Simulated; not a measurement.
# Charge state +1 of V_Mg-V_O in MgO (Fm-3m), part 2 of 2

Wanted: the geometry of V_Mg-V_O at charge +1 in MgO (Fm-3m), and the states that it brings. We take a cell of 54 host atoms with 1 Mg and 1 O taken out.

Plane-wave PAW DFT, r2SCAN; relaxation and single points of a defect supercell at fixed charge in a uniform background.

So far: The structure; Relaxation, r2SCAN.

## 3. Single point

Level of this step: plane-wave PAW DFT, r2SCAN; single point of a charged defect supercell on the structure relaxed with r2SCAN.

Defect states can disperse in a cell of this size, so the energy is taken again at a 2×2×2 shifted mesh, on the relaxed structure. This run also reports how far each state near the gap is spread, and the spin density at the nuclei.

The sampling is now a 2×2×2 shifted mesh.

qp1_M1.point/input.yaml reads:

```yaml
crystal:
  checkpoint: "../qp1_M1.relax.run"
  host: checkpoint
total_charge: 1
basis:
  ecutwfc: 500
  xc_grid: 2
hamiltonian:
  xc: r2scan
kpoints:
  mp_grid: { grid: [2, 2, 2], shift: [0.5, 0.5, 0.5] }
magnetization:
  spin_polarized: true
  initial_magnetization: 1
  spin_locking: { lock_magnetization: hard }
scf:
  occupations: { method: fermi_dirac, width: 0.01 }
  max_iter: 80
output:
  forces: true
  eigenvalues: true
  charged_corrections:
    epsilon: 3.23
    static_epsilon: 10.09
    defect_position: [0.583333, 0.583333, 0.416667]
  eigenstates: { localisation: true }
  populations: true
  efg: {}
  band_densities: [{ bands: [v1, v1] }, { bands: [c1, c1] }]
  write_density: true
  write_potential: true
  volumetric_format: npy
checkpoint:
  read: "../qp1_M1.relax.run"
  write: "../qp1_M1.point.run"
  compress: false
  write_wavefunctions: false
  write_every: 100000
```

On the command line:

```
> dft run input.yaml --threads 4 --pin off --max-ram 7536MiB --backend cpu --events-out ev --progress --plain --runs-dir out
```

Numbers of over 12 decimals in the logs are rounded to 6 here.

The program printed:

```text
[...]
crystal.checkpoint: the structure is that of <dir>, a `relax` run, at its step 7: its result, under r2scan at a charge of 1 e; 52 atoms read, 0 with a starting moment; crystal.structure_sha256 for this input is
[...]
Crystal: 52 atoms, lattice volume = 501.666 Å³
Basis set: ecut = 500 eV, 12675 PW (Γ), exchange–correlation on 144×144×144 points (8 copies of the dense FFT grid, shifted against one another)
Bands: 260, of which v1, the nominal top of the filled ones, is band 208 counted from 1 (207 counted from 0)
Symmetry: 1 space group operations
[...]
k-points: 4 of 8 (time reversal used)
[...]
Stability of the state it starts from, as read at its close in the collinear treatment: not read, because the mixer in use, unlike msr1, does not test its closes by its own steps (another_mixer); its run was given moments
Starting moments: Σ|m| = 1 μB on 52 of 52 sites; this step starts from the density that it was given
[...]
SCF iter  16: F=-64959.923290 eV  HF=-64959.923290 eV  |F-HF|=1.19e-9  |Δ(HF+E_count)|=   6.96e-9  Δρ=7.12e-7 (↑4.64e-7 ↓7.12e-7)  dr2=5.17e-9  dr2_τ=8.14e-11  dr2_m=2.84e-10  M=1.000 μB ∫|m|=1.137 μB  ethr=5.60e-12  ⟨swp⟩=7.0  Hψ=9683  notcnv=0
SCF 1 converged in 16 iterations: F = -64959.923290 eV  dr2 = 5.17e-9
[...]
this state was not tested for a lower state beside it, because the mixer in use, unlike msr1, does not test its closes by its own steps (another_mixer; see scf.mixing.algorithm and scf.lower_state_search)
SCF converged after 16 iterations
Magnetization: 1.0000 μB (208.0000 up, 207.0000 down)
Absolute magnetization: 1.1370 μB (∫|ρ↑−ρ↓|, with the PAW one-centre terms)
[...]
Per-site moments (μB) at R_I (Å): [(0.00108339, 0.843793), (0.017948, 0.862684), (-0.000238936, 0.862684), [... 49 left out ...]
Free energy (F): -64959.923290 eV
[...]
Internal energy: -64959.919770 eV  (E = F + TS)
E sigma→0 (E₀):  -64959.921530 eV
Entropy (-TS):   -0.003520 eV (-0.068 meV/atom)
Fermi energy:    7.377098 (↑ 8.992831, ↓ 7.377098) eV
[...]
--- Forces (eV/Å), atoms counted from 1 ---
  atom   1  Mg    -0.08620947    -0.08390150    -0.11897276
  atom   2  O     -0.00592123    -0.01505886    -0.00268058
  [... 18 atoms left out ...]
  atom  21  Mg     0.04068790     0.04633978     0.03395760
  [... 9 atoms left out ...]
  atom  31  O      0.02993610     0.10369137    -0.01302874
  atom  32  Mg     0.00457467     0.01331308    -0.11274956
  atom  33  O     -0.09670441    -0.11197709    -0.01277629
  atom  34  Mg     0.05920418     0.02572097    -0.01060781
  [... 8 atoms left out ...]
  atom  43  O      0.11089768     0.03383523    -0.01341006
  atom  44  Mg     0.01825164     0.00571435    -0.11696154
  atom  45  O     -0.11360948    -0.08544342    -0.01093144
  atom  46  Mg     0.02686674     0.06069691     0.00156659
  [... 1 atom left out ...]
  atom  48  Mg    -0.11965925    -0.12248756     0.01304875
  [... 4 atoms left out ...]
  max |Σ_I F_I| component: 2.95e-2 eV/Å
--- PAW observables at the nuclei: V_zz in 10²¹ V/m², potentials from the cell's mean, atoms counted from 1 ---
  [... 40 lines on atoms farther from the defect left out ...]
  atom  21  Mg V_zz =    -0.347101   η = 0.5574   by run symmetry: allowed
            electrostatic potential = -1105.295872 V   contact ρ = 7781.959414 e/Å³   contact ρ_s (e/Å³): all electrons -0.026182, valence -0.025613
  [... 18 lines on atoms farther from the defect left out ...]
  atom  31  O  V_zz =    +1.089947   η = 0.4678   by run symmetry: allowed
[...]
atom  32  Mg V_zz =    +1.800187   η = 0.4730   by run symmetry: allowed
[...]
atom  33  O  V_zz =    -1.701593   η = 0.8300   by run symmetry: allowed
[...]
atom  34  Mg V_zz =    +1.848275   η = 0.2849   by run symmetry: allowed
[...]
atom  43  O  V_zz =    +1.095743   η = 0.4380   by run symmetry: allowed
[...]
atom  44  Mg V_zz =    +1.800437   η = 0.4723   by run symmetry: allowed
[...]
atom  45  O  V_zz =    -1.760721   η = 0.8932   by run symmetry: allowed
[...]
atom  46  Mg V_zz =    +1.845984   η = 0.2877   by run symmetry: allowed
[...]
atom  48  Mg V_zz =    -0.390401   η = 0.5455   by run symmetry: allowed
[...]
--- Charged-cell corrections in eV (Makov–Payne, q = +1.000 e, ε = 3.230 of the electrons, 10.090 with the ions) ---
[...]
E_corr1          = +0.810253  (monopole, q²α_M/2εL)
  F Makov-Payne    = n/a  (the rows are of the electrons' constant alone; dft place-levels tells what screens the charge)
[...]
--- Band table (eV; the first three rows and the last of 8) ---
[...]
[... further k-points left out ...]
--- Löwdin populations: 52 sites ---
  site symbol       q [e]    m [muB]
     0     Mg      8.4248    -0.0048
     1      O      7.4020     0.0196
  [... 18 atoms left out ...]
    20     Mg      8.4306    -0.0018
  [... 9 atoms left out ...]
    30      O      7.3835     0.0632
    31     Mg      8.4413    -0.0010
    32      O      7.3430     0.1272
    33     Mg      8.4407    -0.0016
  [... 8 atoms left out ...]
    42      O      7.3841     0.0625
    43     Mg      8.4413    -0.0010
    44      O      7.3403     0.1312
    45     Mg      8.4407    -0.0016
  [... 1 atom left out ...]
    47     Mg      8.4312    -0.0014
  [... 4 atoms left out ...]
  spilling = 0.008578 (of n_electrons = 415.000000)
--- Band densities, each state counted as filled ---
  window                                       electrons  max residual (eV)  cut levels
  bands: [v1, v1]                    1.000000 + 1.000000             2.1e-4           0
  bands: [c1, c1]                    1.000000 + 1.000000             4.2e-4           0
```

It took 2.9 min on 4 threads of Arm Neoverse V2, shared host; peak memory 3.8 GiB; 11 min of CPU time.

Under r2SCAN at a 2×2×2 shifted mesh the largest force component on this structure is 0.19 eV/Å, so it isn't at rest in these settings.

From eigenstates.tsv, first k-point; energies on the run's zero. The participation number counts the atoms that a state is spread over, of 52; bands count from 0.

| spin | band | energy (eV) | occupation | participation | largest share on | share |
| --- | --- | --- | --- | --- | --- | --- |
| down | 201 | 6.919 | 1.00 | 12.3 | O35 | 0.17 |
| down | 202 | 6.944 | 1.00 | 22.0 | O31 | 0.07 |
| down | 203 | 6.972 | 1.00 | 15.6 | O47 | 0.11 |
| down | 204 | 7.114 | 1.00 | 14.2 | O49 | 0.14 |
| down | 205 | 7.313 | 1.00 | 8.3 | O31 | 0.22 |
| down | 206 | 7.373 | 0.59 | 7.6 | O33 | 0.23 |
| down | 207 | 7.482 | 0.00 | 5.7 | O49 | 0.38 |
| down | 208 | 10.783 | 0.00 | 11.8 | Mg28 | 0.13 |
| down | 209 | 13.883 | 0.00 | 50.3 | Mg28 | 0.03 |
| down | 210 | 15.095 | 0.00 | 30.8 | Mg34 | 0.07 |
| down | 211 | 15.408 | 0.00 | 16.8 | Mg46 | 0.10 |
| up | 202 | 6.844 | 1.00 | 23.2 | O43 | 0.08 |
| up | 203 | 6.907 | 1.00 | 15.3 | O47 | 0.14 |
| up | 204 | 6.907 | 1.00 | 18.4 | O31 | 0.13 |
| up | 205 | 7.096 | 1.00 | 11.2 | O33 | 0.14 |
| up | 206 | 7.156 | 1.00 | 25.0 | O35 | 0.07 |
| up | 207 | 7.213 | 1.00 | 15.6 | O31 | 0.13 |
| up | 208 | 10.772 | 0.00 | 11.7 | Mg28 | 0.13 |
| up | 209 | 13.863 | 0.00 | 50.3 | Mg28 | 0.03 |
| up | 210 | 15.083 | 0.00 | 31.1 | Mg34 | 0.07 |
| up | 211 | 15.398 | 0.00 | 16.9 | Mg46 | 0.10 |
| up | 212 | 15.668 | 0.00 | 29.6 | Mg28 | 0.09 |

Löwdin populations of the atoms near the centre, and their excess over far atoms of the same element, which can also hold differences between inequivalent host sites (the log counts sites from 0):

| atom | distance from the centre (Å) | electrons | excess |
| --- | --- | --- | --- |
| O31 | 2.45 | 7.384 | -0.020 |
| O33 | 2.45 | 7.343 | -0.061 |
| O45 | 2.45 | 7.340 | -0.063 |
| O43 | 2.46 | 7.384 | -0.020 |
| Mg32 | 2.49 | 8.441 | 0.005 |
| Mg44 | 2.49 | 8.441 | 0.005 |
| Mg34 | 2.49 | 8.441 | 0.004 |
| Mg46 | 2.50 | 8.441 | 0.004 |

The largest moments in the atoms' spheres: O49 0.29, O45 0.12, O33 0.11, O31 0.06, O43 0.05, O41 0.05 μB.

Isotropic hyperfine couplings from the contact spin densities (Fermi contact term with core polarisation, no dipolar part), the largest:

| atom | isotope | distance from the centre (Å) | contact spin density (e/Å³) | A (MHz) |
| --- | --- | --- | --- | --- |
| O49 | 17O | 3.22 | 0.323 | -29.0 |
| O45 | 17O | 2.45 | 0.117 | -10.5 |
| O33 | 17O | 2.45 | 0.113 | -10.1 |
| O31 | 17O | 2.45 | 0.0510 | -4.6 |
| O43 | 17O | 2.46 | 0.0500 | -4.5 |
| O41 | 17O | 4.39 | 0.0495 | -4.4 |
| O18 | 17O | 4.39 | 0.0493 | -4.4 |
| Mg1 | 25Mg | 5.29 | -0.0765 | 3.1 |
| O4 | 17O | 4.82 | 0.0265 | -2.4 |
| Mg15 | 25Mg | 3.73 | -0.0574 | 2.3 |

Spin density in the ac plane at fractional y = 0.583, through the centre.

Values in units of 1e-2 e/Å³, 13 rows by 16 columns, each cell a mean:
```
 0.0  0.0  0.0  0.0  0.0  0.0  0.0  0.0  0.0  0.0  0.0  0.0  0.0  0.0  0.0  0.0
 0.0  0.0  0.0  0.0  0.0  0.0  0.0  0.0  0.0  0.0  0.0  0.0  0.1  0.1  0.0  0.0
 0.0  0.0  0.1  0.0  0.0  0.0  0.0  0.1  0.0  0.0  0.0  0.0  0.3  0.4  0.1  0.0
 0.0  0.0  0.0  0.0  0.0  0.0  0.0  0.0  0.0  0.0  0.0  0.0  0.1  0.3  0.1  0.0
 0.0  0.0  0.0  0.0  0.0  0.0  0.0  0.0  0.0  0.0  0.0  0.0 -0.1  0.0  0.0  0.0
 0.0  0.0  0.0  0.0  0.0  0.0  0.0  0.0  0.0  0.0  0.0  0.1  0.2 -0.1 -0.1  0.0
 0.0  0.1  0.1  0.0  0.0  0.0  0.0  0.0  0.0  0.0  0.0  0.5  2.6  1.9  0.1  0.0
 0.0  0.0  0.1  0.0  0.0  0.0  0.0  0.0  0.0  0.0  0.0  0.1  1.0  1.9  0.5  0.0
 0.0  0.0  0.0  0.0  0.0  0.0  0.0  0.0  0.0  0.0  0.0  0.0  0.0  0.0  0.0 -0.1
 0.0  0.0  0.0  0.0  0.0  0.0  0.0  0.0  0.0  0.0  0.0  0.1  0.1  0.0 -0.1 -0.1
 0.0  0.1  0.2  0.0  0.0  0.0  0.0  0.1  0.0  0.0  0.0  0.2  1.1  0.8  0.0  0.0
 0.0  0.1  0.4  0.2  0.0  0.0  0.0  0.1  0.1  0.0  0.0  0.0  0.5  0.9  0.2  0.0
 0.0  0.0  0.0  0.1  0.0  0.0  0.0  0.0  0.0  0.0  0.0  0.0  0.0  0.0  0.0  0.0
```
Columns run along a (8.9 Å), rows up along c (8.9 Å).

Electrostatic potential energy in the ac plane at fractional y = 0.583, through the centre. With pseudopotentials it is smooth inside the atoms' cores, unlike the true potential.

Ten even steps from '_' (-12 eV) to '@' (14 eV), each cell a mean:
```
==--==**%%%%%%##++----++##%%%%%%**==--++##%%%%%%**
##****##%%%%%%%%##******##%%%%%%%%########%%%%%%%%
%%%%%%%%%%%%%%%%%%%%####%%%%%%%%%%%%%%##%%%%%%%%%%
%%%%##==**%%%%##%%%%##==++%%%%%%%%%%%%++==##%%%%%%
**####::..**##****####::..**%%######%%++..++%%##**
--++##++--**##++==++##**==**##**====**##++++##**==
__..++##%%%%##++::::++##%%%%##++..__--**%%%%%%**::
____--**%%%%%%**==::==**%%%%%%**::____==##%%%%##==
==::==**%%%%%%##**++++**##%%%%##**--::==##%%%%%%##
##****##%%%%%%%%##******##%%%%%%%%##****##%%%%%%%%
%%%%####%%%%%%%%%%########%%%%@@@@%%%%##%%%%%%%%%%
%%%%##--++%%%%%%%%####%%%%%%@@@@@@@@@@##++##%%%%%%
**####::..**%%########%%%%%%@@@@@@@@@@%%++**####**
--++####==**##**++++**##%%%%@@@@@@@@@@@@%%%%##**--
__..++##%%%%##++----++##%%%%@@@@@@@@@@@@@@@@%%**..
____--**%%%%##**--..==**##%%@@@@@@@@@@@@@@@@%%##--
==::==**%%%%%%##++====**##%%%%@@@@@@@@@@@@@@@@%%**
##****##%%%%%%%%##****##%%%%%%@@@@@@@@@@@@@@@@%%%%
%%%%####%%%%%%%%%%%%####%%%%%%%%@@@@@@@@@@@@@@%%%%
%%%%++--**%%%%%%%%%%##--==%%%%%%%%%%@@%%%%@@%%%%##
**##**..::####****####--..++##****##%%##++####****
::++##**==####++--==####++**##++----**##**####++::
__..++##%%%%##==____==##%%%%##++..__::**%%%%##++..
____--##%%%%%%++..__..++##%%%%##--____==##%%%%##--
```
Columns run along a (8.9 Å; values clipped at the 3rd and 97th percentile), rows up along c (8.9 Å).

Valence density in the ac plane at fractional y = 0.583, through the centre. It is the smooth field of the valence electrons, not physical close to the nuclei.

Ten even steps from '_' (0.0 e/Å³) to '@' (1.9 e/Å³), each cell a mean:
```
......____________::..____________....____________
__....____________......____________....__________
__..::::..________..::::..________..::--::..______
__::==**==..______..==**++::______..--****--..____
__..==%%@@==..____..==%%%%==..______::++@@**::..__
....::++##++::......::==##++::........--++++--....
**--..::----::..::::....::--::..--==::..::::::..::
****..__......__......____....__--##++..____..__..
..::..____________________________::::..__________
__......____________________________......________
__..----::__________________________::--::..______
__..==##++::________________________::==++--..____
__..--%%@@==..______________________..--**++::..__
....::==**++::..______________________..----::....
##--....::::........____________________........--
%%**..____..____..::____________________________::
..::..____________....____________________________
__......__________......__________________________
..::----..________..----::..________......________
__::++##++..______..==##**--..______::----::______
__..++@@%%--..____..--##@@++::______::==**==..____
::..::++**==..........--++==::........::++==::..::
@@==....::::....====....::::....==##--..::::::..==
%%**..____..__..--##::__________::**++..__....__::
```
Columns run along a (8.9 Å), rows up along c (8.9 Å).

From the caveats of place-levels on the r2SCAN run of this state at a 2×2×2 shifted mesh, each cut to its opening words:

- charge +1 (1 μB): it parts from the run at its places by a charge that spreads by about 1.7 Å along one vector (1.3 Å or more is wide), by its potential at epsilon 3.23, taken [...]
- charge +1 (1 μB): a band-filling correction moves a carrier to the host's band edge, which changes its energy by -0.032 eV
- charge +1 (1 μB): its alignment with the host at atomic sites is doubtful: the cell is too small to show whether the defect's potential has decayed: take a larger one
- charge +1 (1 μB): the host's ions (past the first shell or, of a walk that freed a part, those that it held) aren't shown at rest: they stand up to 0.151 Å off their sites, 0.98 [...]
- charge +1 (1 μB): the far atoms show a dipole or second moment of the defect's charge, for which the correction takes or leaves out 2.586 eV: further moments aren't read, and [...]
- charge +1 (1 μB): flagged: stability check not made

## 4. Results

```json
{"charge": "+1", "total moment": "1.00 μB, locked in the input", "energy gained in the first finished relaxation of this state as set up": "3.28 eV, from the randomly displaced start", "largest displacement from the ideal sites": "0.19 Å", "atoms nearest to the centre": "O 2.45, O 2.45, O 2.45, O 2.46, Mg 2.49, Mg 2.49, Mg 2.49, Mg 2.50 Å", "states at the filling edge": "filled in part", "largest moment in an atom's sphere": "0.29 μB on O49"}
```

**Reading.** At charge +1 the cell relaxes by 3.28 eV from its start (a figure that depends in part on that start) in its first finished relaxation; after the last one (r2SCAN) atoms stand up to 0.19 Å from the ideal sites. place-levels (r2SCAN) holds charge +1 at 1 μB, and puts (+1/0) at -0.01 eV (with band filling) above the valence top, with a gap of 5.68 eV. The energy fell by 3.280 eV from the randomly displaced start; against the sites as typed, Mg44 ends farthest off, by 0.19 Å, once the mean shift is taken out. Against a neutral run at the same places, place-levels reads the difference in charge as wide (1.71 Å where it is widest against the cell, wide from 1.26 Å); the carrier so read can be that of either run. Under r2SCAN at a 2×2×2 shifted mesh, some levels at the filling edge are filled in part, under a smearing of 0.01 eV. Under r2SCAN at a 2×2×2 shifted mesh, the place-levels run that reads this state adds a band-filling term of -0.03 eV, which it does where it finds carriers beyond a band edge of the host. Limits: the images are only 8.9 Å apart; r2SCAN makes the gap too small and tends to spread out bound carriers; force components of up to 0.19 eV/Å remain in a run at the final settings.

[Logs are printed without paths, hosts, clocks, repeated set-up lines and the standing remarks that a program may print on its own settings, such as how far it seeks lower states.]

[Hosts, paths, dates, database ids (printed as entryN), source tags and the programs' standing remarks are cut or masked in the printed files.]

[A defect's name tells the site on which it was built; relaxed atoms can leave that site.]

[For some hosts the program warned that the k-mesh of the response run may be too coarse for force constants and the static dielectric constant; such warnings are not shown here.]
